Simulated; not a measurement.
**EuGe3Rh: which magnetic order is lowest**

Wanted: the moments of EuGe3Rh and the energy of each order that was tried.

Calculated with an electronic-structure code; LDA with U = 6 eV on Eu f; plane-wave spin-polarised DFT, collinear, default PAW files, self-consistent single point.

In doubt: couplings from runs with rigid moments are approximate, which bears on exchange couplings and what follows from them.

## 1. Starting point

Symmetry: I4mm, No. 107, tetragonal system. Conventional cell: a = 4.410 Å, b = 4.410 Å, c = 10.070 Å, α = 90.00°, β = 90.00°, γ = 90.00°. Nearest to Eu lie 12 Ge at 3.23 to 3.41 Å and 5 Rh at 3.48 to 3.49 Å. Ge has 2 Rh at 2.44 Å and 6 Ge at 2.72 to 3.12 Å and 4 Eu at 3.29 to 3.41 Å nearest. Nearest to Ge lie 1 Rh at 2.39 Å and 4 Ge at 2.72 Å and 4 Eu at 3.23 Å. Nearest to Rh lie 5 Ge at 2.39 to 2.44 Å and 5 Eu at 3.48 to 3.49 Å. Farther neighbours are not listed.

As a file:

```cif
data_structure
_symmetry_space_group_name_H-M 'I4mm'
_symmetry_Int_Tables_number 107
_cell_length_a 4.4098
_cell_length_b 4.4098
_cell_length_c 10.0700
_cell_angle_alpha 90.000
_cell_angle_beta 90.000
_cell_angle_gamma 90.000
_cell_volume 195.83
loop_
_atom_site_label
_atom_site_type_symbol
_atom_site_symmetry_multiplicity
_atom_site_Wyckoff_symbol
_atom_site_fract_x
_atom_site_fract_y
_atom_site_fract_z
_atom_site_occupancy
Eu1 Eu 2 a 0.00000 0.00000 0.00196 1
Ge1 Ge 4 b 0.50000 0.00000 0.24427 1
Ge2 Ge 2 a 0.50000 0.50000 0.08654 1
Rh1 Rh 2 a 0.00000 0.00000 0.34877 1
```

## 2. Run 1 (ferro +)

The first start has every moment pointing the same way.

File input.yaml:

```yaml
crystal:
  lattice:
    - [-2.20491697, 2.20491697, 5.03500191]
    - [2.20491697, -2.20491697, 5.03500191]
    - [2.20491697, 2.20491697, -5.03500191]
  atoms:
    - { symbol: Eu, position: [0.00195683, 0.00195683, 0.0], spin: 7.0 }
    - { symbol: Ge, position: [0.24426867, 0.74426867, 0.5] }
    - { symbol: Ge, position: [0.74426867, 0.24426867, 0.5] }
    - { symbol: Ge, position: [0.58653914, 0.58653914, 0.0] }
    - { symbol: Rh, position: [0.3487667, 0.3487667, 0.0] }
magnetization:
  spin_polarized: true
kpoints:
  mp_grid: { grid: [12, 12, 12] }
hamiltonian:
  xc: lda
  hubbard:
    sites: [{ species: Eu, l: f, u_eff: 6.0 }]
    projectors: ortho-atomic
scf:
  occupations: { method: fermi_dirac, width: 0.1 }
  lower_state_search: "off"
checkpoint:
  write: ground.run
  compress: false
  write_wavefunctions: false
  write_every: 100000
```

Launch:

```sh
> dft run input.yaml --threads 4 --pin off --max-ram 8192MiB --backend cpu --events-out ev --progress --plain --runs-dir out
```

Numbers of over 12 decimals in the logs are rounded to 6 here.

The log of the run:

```text
Engine: dft, aarch64-unknown-linux-gnu
Pseudopotentials: kind: paw
Pseudopotential: Eu, paw, valence charge 17, recommended cutoff 420 eV (normal), Eu.paw
Pseudopotential: Ge, paw, valence charge 14, recommended cutoff 420 eV (normal), Ge.paw
Pseudopotential: Rh, paw, valence charge 17, recommended cutoff 420 eV (normal), Rh.paw
Functional definition: SPW92
  exchange = slater_x
  correlation = pw_c
Crystal: 5 atoms, lattice volume = 97.914 Å³
Basis set: ecut = 420 eV, 1929 PW (Γ)
Bands: 50, of which v1, the nominal top of the filled ones, is band 38 counted from 1 (37 counted from 0)
Symmetry: 8 space group operations
Space group: I4mm (ITA 107), of the structure as read, at distance tolerance 4.6e-5 Å
Magnetic group: BNS 107.227 (UNI 887), of the structure as read, at distance tolerance 4.6e-5 Å
k-points: 163 of 1728 (time reversal used)
Non-local potential: Eu, projectors of the file, l = 0: 3, l = 1: 2, l = 2: 2, l = 3: 3
Non-local potential: Ge, projectors of the file, l = 0: 2, l = 1: 2, l = 2: 3, l = 3: 1
Non-local potential: Rh, projectors of the file, l = 0: 3, l = 1: 2, l = 2: 2, l = 3: 1
PAW form: soft (Blöchl's): semilocal exchange-correlation on the pseudo side does not see the compensation charge
PAW frozen core: Eu, regenerated for the run's functional, and the local potential with it (the file was generated under x = pbe(κ = 0.804, μ = 0.219515), c = pbe(β = 0.066725))
PAW frozen core: Ge, regenerated for the run's functional, and the local potential with it (the file was generated under x = pbe(κ = 0.804, μ = 0.219515), c = pbe(β = 0.066725))
PAW frozen core: Rh, regenerated for the run's functional, and the local potential with it (the file was generated under x = pbe(κ = 0.804, μ = 0.219515), c = pbe(β = 0.066725))
PAW one-centre angular grid: Eu, 590 points (default); XC on 64 Gauss nodes
PAW one-centre angular grid: Ge, 590 points (default); XC on 64 Gauss nodes
PAW one-centre angular grid: Rh, 590 points (default); XC on 64 Gauss nodes
Initial density: superposition of atomic densities (chi_scale 0.1, normalization cell)
Starting moments: Σ|m| = 7 μB on 1 of 5 sites
Initial wavefunctions: pseudopotential atomic-orbital guess
Functional: x = slater, c = lda
SCF iter   1: F=—  HF=-27493.580893 eV  |F-HF|=—  |Δ(HF+E_count)|=         —  Δρ=2.11e-1 (↑2.11e-1 ↓1.58e-1)  dr2=6.47e0  dr2_m=2.98e1  M=7.233 μB ∫|m|=7.456 μB  β_m=1.00  ethr=3.10e-3  ⟨swp⟩=6.1  Hψ=53907  notcnv=0  defer=1
preconditioner: auto → Kerker (q_TF=auto, 2.615 Å⁻¹)  [metal: Δε(μ)=0.006 eV  Ē_g=18.103 eV  σ=0.100 eV  W_gap=0.02  n_scr=32 (ndim 8)  ℏωp=30.5 eV  f_vac=0.000  D(μ)=1.89/eV (n_scr^D=10)]
spin=Collinear: Kerker preconditioning applied to the charge; magnetization (m = ρ↑ − ρ↓) channel mixes plain (no charge-response kernel on spin).
SCF iter   2: F=—  HF=-27486.147931 eV  |F-HF|=—  |Δ(HF+E_count)|=    7.43e0  Δρ=3.85e-2 (↑3.85e-2 ↓1.76e-2)  dr2=1.07e0  dr2_m=5.31e-1  M=7.062 μB ∫|m|=7.263 μB  β_m=1.00  ethr=3.10e-3  ⟨swp⟩=3.0  Hψ=39523  notcnv=0  defer=1350
SCF iter   3: F=—  HF=-27489.158596 eV  |F-HF|=—  |Δ(HF+E_count)|=    3.01e0  Δρ=1.38e-2 (↑1.38e-2 ↓8.08e-3)  dr2=4.39e-1  dr2_m=2.23e-2  M=7.018 μB ∫|m|=7.183 μB  β_m=1.00  ethr=1.41e-3  ⟨swp⟩=3.4  Hψ=29385  notcnv=0  defer=1410
SCF iter   4: F=—  HF=-27491.551475 eV  |F-HF|=—  |Δ(HF+E_count)|=    2.39e0  Δρ=1.29e-2 (↑1.29e-2 ↓2.06e-3)  dr2=1.01e-1  dr2_m=4.28e-2  M=6.955 μB ∫|m|=7.109 μB  β_m=0.30  ethr=5.78e-4  ⟨swp⟩=3.7  Hψ=31113  notcnv=0  defer=1381
SCF iter   5: F=—  HF=-27493.370558 eV  |F-HF|=—  |Δ(HF+E_count)|=    1.82e0  Δρ=3.96e-3 (↑3.96e-3 ↓3.65e-3)  dr2=1.23e-2  dr2_m=1.08e-2  M=6.986 μB ∫|m|=7.134 μB  β_m=1.00  ethr=1.33e-4  ⟨swp⟩=2.5  Hψ=27692  notcnv=0  defer=1264
SCF iter   6: F=—  HF=-27494.034724 eV  |F-HF|=—  |Δ(HF+E_count)|=   6.64e-1  Δρ=2.56e-3 (↑2.56e-3 ↓1.43e-3)  dr2=5.31e-3  dr2_m=1.55e-3  M=6.983 μB ∫|m|=7.127 μB  β_m=0.30  ethr=1.62e-5  ⟨swp⟩=2.4  Hψ=30039  notcnv=0  defer=1259
SCF iter   7: F=—  HF=-27494.292030 eV  |F-HF|=—  |Δ(HF+E_count)|=   2.57e-1  Δρ=1.20e-3 (↑1.18e-3 ↓1.20e-3)  dr2=2.50e-4  dr2_m=1.17e-3  M=6.983 μB ∫|m|=7.125 μB  β_m=1.00  ethr=6.98e-6  ⟨swp⟩=2.3  Hψ=29885  notcnv=0  defer=1255
SCF iter   8: F=—  HF=-27494.401581 eV  |F-HF|=—  |Δ(HF+E_count)|=   1.10e-1  Δρ=7.26e-4 (↑7.26e-4 ↓4.69e-4)  dr2=2.67e-4  dr2_m=2.77e-4  M=6.982 μB ∫|m|=7.122 μB  β_m=0.30  ethr=3.28e-7  ⟨swp⟩=3.1  Hψ=31581  notcnv=0  defer=1247
SCF iter   9: F=—  HF=-27494.451264 eV  |F-HF|=—  |Δ(HF+E_count)|=   4.97e-2  Δρ=8.71e-4 (↑8.71e-4 ↓5.23e-4)  dr2=2.70e-4  dr2_m=4.15e-4  M=6.981 μB ∫|m|=7.121 μB  β_m=0.30  ethr=3.28e-7  ⟨swp⟩=2.5  Hψ=28340  notcnv=0  defer=1247
Mixer restart at iter 9: flushing history
spin-set hold released at iteration 9 (settled: charge residual and site-moment steps within their bounds): the magnetisation degrees of freedom join the quasi-Newton model from the next iteration; the mixer history was flushed
SCF iter  10: F=—  HF=-27494.476114 eV  |F-HF|=—  |Δ(HF+E_count)|=   2.48e-2  Δρ=5.46e-4 (↑4.36e-4 ↓5.46e-4)  dr2=4.52e-5  dr2_m=2.01e-4  M=6.983 μB ∫|m|=7.122 μB  β_m=0.65  ethr=3.28e-7  ⟨swp⟩=2.1  Hψ=26222  notcnv=0  defer=1246
SCF iter  11: F=—  HF=-27494.502097 eV  |F-HF|=—  |Δ(HF+E_count)|=   2.60e-2  Δρ=1.44e-3 (↑1.44e-3 ↓2.32e-4)  dr2=1.41e-3  dr2_m=5.89e-4  M=6.980 μB ∫|m|=7.117 μB  β_m=0.49  ethr=5.95e-8  ⟨swp⟩=3.3  Hψ=41160  notcnv=0  defer=1246
SCF iter  12: F=—  HF=-27494.501447 eV  |F-HF|=—  |Δ(HF+E_count)|=   6.50e-4  Δρ=2.45e-4 (↑2.45e-4 ↓2.04e-4)  dr2=4.33e-6  dr2_m=4.49e-5  M=6.984 μB ∫|m|=7.121 μB  β_m=0.75  ethr=5.95e-8  ⟨swp⟩=2.6  Hψ=28139  notcnv=0  defer=1246
SCF iter  13: F=—  HF=-27494.501464 eV  |F-HF|=—  |Δ(HF+E_count)|=   1.68e-5  Δρ=9.36e-5 (↑9.36e-5 ↓6.28e-5)  dr2=4.70e-6  dr2_m=4.93e-6  M=6.984 μB ∫|m|=7.121 μB  β_m=0.87  ethr=5.69e-9  ⟨swp⟩=2.2  Hψ=27717  notcnv=0  defer=1235
SCF iter  14: F=—  HF=-27494.501466 eV  |F-HF|=—  |Δ(HF+E_count)|=   1.73e-6  Δρ=4.15e-5 (↑4.15e-5 ↓3.41e-5)  dr2=7.14e-6  dr2_m=1.32e-7  M=6.984 μB ∫|m|=7.122 μB  β_m=0.67  ethr=5.69e-9  ⟨swp⟩=2.0  Hψ=27260  notcnv=0  defer=1233
SCF iter  15: F=—  HF=-27494.501465 eV  |F-HF|=—  |Δ(HF+E_count)|=   1.02e-6  Δρ=5.91e-6 (↑5.36e-6 ↓5.91e-6)  dr2=2.04e-7  dr2_m=1.86e-9  M=6.984 μB ∫|m|=7.122 μB  β_m=0.83  ethr=5.69e-9  ⟨swp⟩=2.0  Hψ=27116  notcnv=0  defer=1231
SCF iter  16: F=-27494.501465 eV  HF=-27494.501465 eV  |F-HF|=9.96e-9  |Δ(HF+E_count)|=   3.66e-8  Δρ=2.10e-6 (↑2.10e-6 ↓1.26e-6)  dr2=1.32e-8  dr2_m=6.53e-10  M=6.984 μB ∫|m|=7.122 μB  ethr=1.32e-10  ⟨swp⟩=11.3  Hψ=62301  notcnv=0
SCF 1 converged in 16 iterations: F = -27494.501465 eV  dr2 = 1.32e-8
  greatest PAW one-centre occupation: 1.000 electrons in one spin orbital (limit 2), on the Rh atom at site 4 (counted from 0), in its partial waves of l = 0
SCF converged after 16 iterations
Magnetization: 6.9843 μB (41.4921 up, 34.5079 down)
Absolute magnetization: 7.1205 μB (∫|ρ↑−ρ↓|, with the PAW one-centre terms)
Spin contamination: 0.1004 ħ² per cell (⟨S²⟩ above its minimum at these occupations)
Per-site moments (μB) at R_I (Å): [(6.891995, 1.333389), (-0.00893667, 1.007800), (-0.00893667, 1.007800), (-0.00717284, 0.987677), (-0.023768, 0.987677)]
Free energy (F): -27494.501465 eV
Harris-Foulkes:  -27494.501465 eV  (|F-HF|=9.96e-9)
Internal energy: -27494.442127 eV  (E = F + TS)
E sigma→0 (E₀):  -27494.471796 eV
Entropy (-TS):   -0.059337 eV (-11.867 meV/atom)
Fermi energy:    12.951460 eV
--- Per-component energies (eV) ---
  E_band       = -471.825567
  E_kinetic    = 1264.504302
  E_local      = -10448.658524  (includes V_loc(G=0)·N_el)
  E_nonlocal   = 2108.630131
  E_hartree    = 4377.338122
  E_xc         = -624.249627
  E_vxc        = -679.061154  (∫ρ·V_xc dr)
  E_hubbard    = 0.252058  (on-site DFT+U / exact-exchange correction)
  E_vhub       = -20.307344  (the Hubbard potential's part of the band-sum identity)
  E_paw        = -15477.459892  (= ΣΔE_a)
  E_vpaw       = -1451.609638  (= ΣTr[D̂ρ^β])
  E_aug_tail   = 0.001628  (compensation charges beyond the density's cutoff)
  E_ewald      = -8702.282675
  E_core_change = 7.482349  (= ΣΔE_core)
  E_smearing   = -0.059337  (= −TS)
  E_closure    = -0.000000  (closes the sum)
  Σ components = -27494.501465   (vs F -27494.501465, Δ=0.00e0)
Occupation matrices written to <dir>
```

Run time: 85 s. Hardware: 4 threads of Arm Neoverse V1, shared host; peak memory 1.5 GiB.

Site moment by atom:

```csv
atom,site moment (μB)
Eu1,6.89
Ge2,-0.01
Ge3,-0.01
Ge4,-0.01
Rh5,-0.02
```

The run ends ferromagnetic, with moments up to 6.89 μB.

## 3. Run 2 (antiferro q=(0,0,1/2) +−)

Wavevectors q are in fractions of the reciprocal vectors of the first cell as typed.

Opposed moments come next; the k mesh has the same density, so that energies compare.

This order needs a doubled cell of 10 atoms.

input.yaml, the sections that differ from step 2:

```yaml
crystal:
  lattice:
    - [-2.20491697, 2.20491697, 5.03500191]
    - [2.20491697, -2.20491697, 5.03500191]
    - [4.40983394, 4.40983394, -10.07000382]
  atoms:
    - { symbol: Eu, position: [0.00195683, 0.00195683, 0.0], spin: 7.0 }
    - { symbol: Eu, position: [0.00195683, 0.00195683, 0.5], spin: -7.0 }
    - { symbol: Ge, position: [0.24426867, 0.74426867, 0.25] }
    - { symbol: Ge, position: [0.24426867, 0.74426867, 0.75] }
    - { symbol: Ge, position: [0.74426867, 0.24426867, 0.25] }
    - { symbol: Ge, position: [0.74426867, 0.24426867, 0.75] }
    - { symbol: Ge, position: [0.58653914, 0.58653914, 0.0] }
    - { symbol: Ge, position: [0.58653914, 0.58653914, 0.5] }
    - { symbol: Rh, position: [0.3487667, 0.3487667, 0.0] }
    - { symbol: Rh, position: [0.3487667, 0.3487667, 0.5] }
kpoints:
  mp_grid: { grid: [12, 12, 6] }
# magnetization, hamiltonian, scf, checkpoint: as in step 2
```

The log of the run:

```text
[...]
Crystal: 10 atoms, lattice volume = 195.828 Å³
Basis set: ecut = 420 eV, 3827 PW (Γ)
Bands: 100, of which v1, the nominal top of the filled ones, is band 76 counted from 1 (75 counted from 0)
Symmetry: 4 space group operations
[...]
k-points: 154 of 864 (time reversal used)
[...]
Starting moments: Σ|m| = 14 μB on 2 of 10 sites
Starting magnetic order: antiferromagnet; a translation exchanges its spin sublattices: spin-degenerate at every k-point
[...]
SCF iter   1: F=—  HF=-54987.262853 eV  |F-HF|=—  |Δ(HF+E_count)|=         —  Δρ=1.87e-1 (↑1.87e-1 ↓1.87e-1)  dr2=1.30e1  dr2_m=5.97e1  M=0.000 μB ∫|m|=14.870 μB  β_m=1.00  ethr=3.10e-3  ⟨swp⟩=5.3  Hψ=49333  notcnv=0  defer=753
[...]
SCF iter  16: F=-54989.006556 eV  HF=-54989.006556 eV  |F-HF|=2.41e-8  |Δ(HF+E_count)|=   7.41e-8  Δρ=1.75e-6 (↑1.75e-6 ↓1.75e-6)  dr2=3.11e-8  dr2_m=9.69e-10  M=0.000 μB ∫|m|=14.237 μB  ethr=6.58e-11  ⟨swp⟩=12.2  Hψ=80174  notcnv=0
SCF 1 converged in 16 iterations: F = -54989.006556 eV  dr2 = 3.11e-8
[...]
SCF converged after 16 iterations
Magnetization: 0.0000 μB (76.0000 up, 76.0000 down)
Absolute magnetization: 14.2381 μB (∫|ρ↑−ρ↓|, with the PAW one-centre terms)
[...]
Per-site moments (μB) at R_I (Å): [(6.898249, 1.333389), (-6.898249, 1.333389), (2.98280573308831e-16, 1.007800), (-4.737547209948508e-16, 1.007800), (-1.2227536274485506e-17, 1.007800), (-1.1144157301805857e-17, 1.007800), (0.00172316, 0.987677), (-0.00172316, 0.987677), (-0.00878757, 0.987677), (0.00878757, 0.987677)]
Free energy (F): -54989.006556 eV
[...]
Internal energy: -54988.887988 eV  (E = F + TS)
E sigma→0 (E₀):  -54988.947272 eV
Entropy (-TS):   -0.118568 eV (-11.857 meV/atom)
Fermi energy:    12.952951 eV
[...]
Occupation matrices written to <dir>
```

Wall time 2.7 min (4 threads); peak memory 4 GiB; 11 min of CPU time.

Site moment by atom:

```csv
atom,site moment (μB)
Eu1,6.90
Eu2,-6.90
Ge3,0.00
Ge4,0.00
Ge5,0.00
Ge6,0.00
Ge7,0.00
Ge8,0.00
Rh9,-0.01
Rh10,0.01
```

The run ends antiferromagnetic, with moments up to 6.90 μB, 0.363 meV an atom below the first run in free energy.

## 4. Start 3: antiferro q=(1/2,1/2,1/2) +−

The density is converged from the given moments; the state reached depends on that start.

The cell is doubled to 10 atoms to hold this order.

This run holds the same structure in another cell (a 5.922 → 11.845 Å, b 5.922 → 10.070 Å, c 11.845 → 4.410 Å, α 136.3 → 90.0°, β 136.3 → 68.1°, γ 63.5 → 31.8°).

input.yaml, the sections that differ from step 3:

```yaml
crystal:
  lattice:
    - [-4.40983394, 4.40983394, 10.07000382]
    - [0.0, 0.0, 10.07000382]
    - [0.0, 4.40983394, 0.0]
  atoms:
    - { symbol: Eu, position: [0.0, 0.00195683, 0.0], spin: 7.0 }
    - { symbol: Eu, position: [0.5, 0.00195683, 0.0], spin: -7.0 }
    - { symbol: Ge, position: [0.5, 0.74426867, 0.5] }
    - { symbol: Ge, position: [0.0, 0.74426867, 0.5] }
    - { symbol: Ge, position: [0.0, 0.24426867, 0.5] }
    - { symbol: Ge, position: [0.5, 0.24426867, 0.5] }
    - { symbol: Ge, position: [0.0, 0.58653914, 0.0] }
    - { symbol: Ge, position: [0.5, 0.58653914, 0.0] }
    - { symbol: Rh, position: [0.0, 0.3487667, 0.0] }
    - { symbol: Rh, position: [0.5, 0.3487667, 0.0] }
kpoints:
  mp_grid: { grid: [6, 12, 12] }
# magnetization, hamiltonian, scf, checkpoint: as in step 3
```

The log of the run:

```text
[...]
Free energy (F): -54989.007746 eV
[...]
Internal energy: -54988.889275 eV  (E = F + TS)
E sigma→0 (E₀):  -54988.948511 eV
Entropy (-TS):   -0.118472 eV (-11.847 meV/atom)
Fermi energy:    12.950621 eV
[...]
Occupation matrices written to <dir>
[key lines of the parts left out:]
SCF converged after 15 iterations
Magnetization: 0.0000 μB (76.0000 up, 76.0000 down)
```

The job ended after 1.9 min (4 threads; peak memory 2.8 GiB).

Site moment by atom:

```csv
atom,site moment (μB)
Eu1,6.90
Eu2,-6.90
Ge3,-0.01
Ge4,0.01
Ge5,-0.01
Ge6,0.01
Ge7,0.00
Ge8,0.00
Rh9,0.00
Rh10,0.00
```

The run ends antiferromagnetic, with moments up to 6.90 μB, 0.482 meV an atom below the first run in free energy.

## 5. Run 4 (antiferro q=(0,1/2,0) +−)

The density is converged from the given moments; the state reached depends on that start.

This order needs a doubled cell of 10 atoms.

This run holds the same structure in another cell (a 11.845 → 5.922 Å, b 10.070 → 11.845 Å, c 4.410 → 5.922 Å, α 90.0 → 136.3°, β 68.1 → 136.3°, γ 31.8 → 63.5°).

input.yaml, the sections that differ from step 4:

```yaml
crystal:
  lattice:
    - [-2.20491697, 2.20491697, 5.03500191]
    - [4.40983394, -4.40983394, 10.07000382]
    - [2.20491697, 2.20491697, -5.03500191]
  atoms:
    - { symbol: Eu, position: [0.00195683, 0.000978415, 0.0], spin: 7.0 }
    - { symbol: Eu, position: [0.00195683, 0.500978415, 0.0], spin: -7.0 }
    - { symbol: Ge, position: [0.24426867, 0.372134335, 0.5] }
    - { symbol: Ge, position: [0.24426867, 0.872134335, 0.5] }
    - { symbol: Ge, position: [0.74426867, 0.122134335, 0.5] }
    - { symbol: Ge, position: [0.74426867, 0.622134335, 0.5] }
    - { symbol: Ge, position: [0.58653914, 0.29326957, 0.0] }
    - { symbol: Ge, position: [0.58653914, 0.79326957, 0.0] }
    - { symbol: Rh, position: [0.3487667, 0.17438335, 0.0] }
    - { symbol: Rh, position: [0.3487667, 0.67438335, 0.0] }
kpoints:
  mp_grid: { grid: [12, 6, 12] }
# magnetization, hamiltonian, scf, checkpoint: as in step 4
```

The log of the run:

```text
[...]
Crystal: 10 atoms, lattice volume = 195.828 Å³
Basis set: ecut = 420 eV, 3837 PW (Γ)
Bands: 100, of which v1, the nominal top of the filled ones, is band 76 counted from 1 (75 counted from 0)
Symmetry: 2 space group operations
[...]
k-points: 242 of 864 (time reversal used)
[...]
Starting moments: Σ|m| = 14 μB on 2 of 10 sites
[...]
Free energy (F): -54989.007112 eV
[...]
Internal energy: -54988.888355 eV  (E = F + TS)
E sigma→0 (E₀):  -54988.947734 eV
Entropy (-TS):   -0.118757 eV (-11.876 meV/atom)
Fermi energy:    12.952416 eV
[...]
Occupation matrices written to <dir>
[key lines of the parts left out:]
SCF converged after 16 iterations
Magnetization: 0.0000 μB (76.0000 up, 76.0000 down)
```

Wall time 4.7 min (4 threads); peak memory 6 GiB.

The run ends antiferromagnetic, with moments up to 6.90 μB, 0.418 meV an atom below the first run in free energy.

## 6. Energies of the orders

Lowest of the starts tried; no proof of the ground state. Ranking, by row:

```csv
typed order,final state,order kept,energy over the lowest (meV an atom),energy (meV a magnetic atom),largest moment (μB),net moment (μB a cell),atoms
"antiferro q=(1/2,1/2,1/2) +-",antiferromagnetic,yes,0,0,6.896,0,10
"antiferro q=(0,1/2,0) +-",antiferromagnetic,yes,0.063,0.317,6.897,0,10
"antiferro q=(0,0,1/2) +-",antiferromagnetic,yes,0.119,0.595,6.898,0,10
ferro +,ferromagnetic,yes,0.482,2.409,6.892,6.984,5
```

## 7. Check by the couplings

Couplings from a run on the lowest state (rigid moments), for some of the shells:

```csv
pair,distance (Å),mean J (meV),range within the shell (meV)
Eu–Eu,4.41,-0.0119,0
Eu–Eu,5.92,-0.0540,0
Eu–Eu,6.24,-0.0840,0
Eu–Eu,8.60,-0.0461,0
Eu–Eu,8.82,0.0105,0
Eu–Eu,9.86,-0.0108,0
Eu–Eu,10.07,0.0289,0
Eu–Eu,10.62,-0.0125,0
```

With E = −Σ J e·e over ordered pairs, summed pair by pair out to 10.99 Å, the orders cost (meV a magnetic atom):

```csv
typed order,self-consistent,from the couplings
"antiferro q=(1/2,1/2,1/2) +-",0.0,0.0
"antiferro q=(0,1/2,0) +-",0.3,0.5
"antiferro q=(0,0,1/2) +-",0.6,0.8
ferro +,2.4,2.5
```

## 8. Summary of results

```yaml
lowest_state_found: antiferromagnetic (typed antiferro q=(1/2,1/2,1/2) +−)
largest_site_moment_in_that_state: 6.90 μB
net_moment_a_cell_in_that_state: 0 μB
next_state: antiferromagnetic, 0.317 meV a magnetic atom higher
```

Of the runs that finished, the antiferromagnetic state from the start «antiferro q=(1/2,1/2,1/2) +−» lies lowest, with moments up to 6.90 μB, 0.32 meV a magnetic atom below the next, another antiferromagnetic state. The two lowest states lie so close that the mesh, the functional or spin–orbit coupling could swap them. The moments on Eu change by no more than 1 % between the orders, so they keep their size. The couplings rank the orders as the self-consistent runs do; the largest miss is 0.222 meV, on an order at 0.595 meV. These are free energies at a smearing of 0.1 eV.

What this leaves open: Only free energies at a smearing of 0.1 eV are compared; with states at the Fermi level the differences shift at zero width. Only the starts of this study were tried; further patterns, canted and longer-period orders are not in the ranking. The cell is a computed entry of a database, at its computed volume; whether it is the phase that this substance takes at low temperature was not checked, so the results belong to this structure alone. The program's own search for lower states was off in the run that this rests on. The 4f shell is half filled, so it carries no orbital moment to first order.

[Logs and program files are shortened in this print: banners, set-up blocks, solver, clock and traceback lines can be left out without a mark of their own.]

[Logs are printed without paths, hosts, clocks, repeated set-up lines and the standing remarks that a program may print on its own settings, such as how far it seeks lower states.]

[Hosts, paths, dates, database ids (printed as entryN), source tags and the programs' standing remarks are cut or masked in the printed files.]

[Where a cell is said to come from a database of computed structures, the database is the Materials Project.]
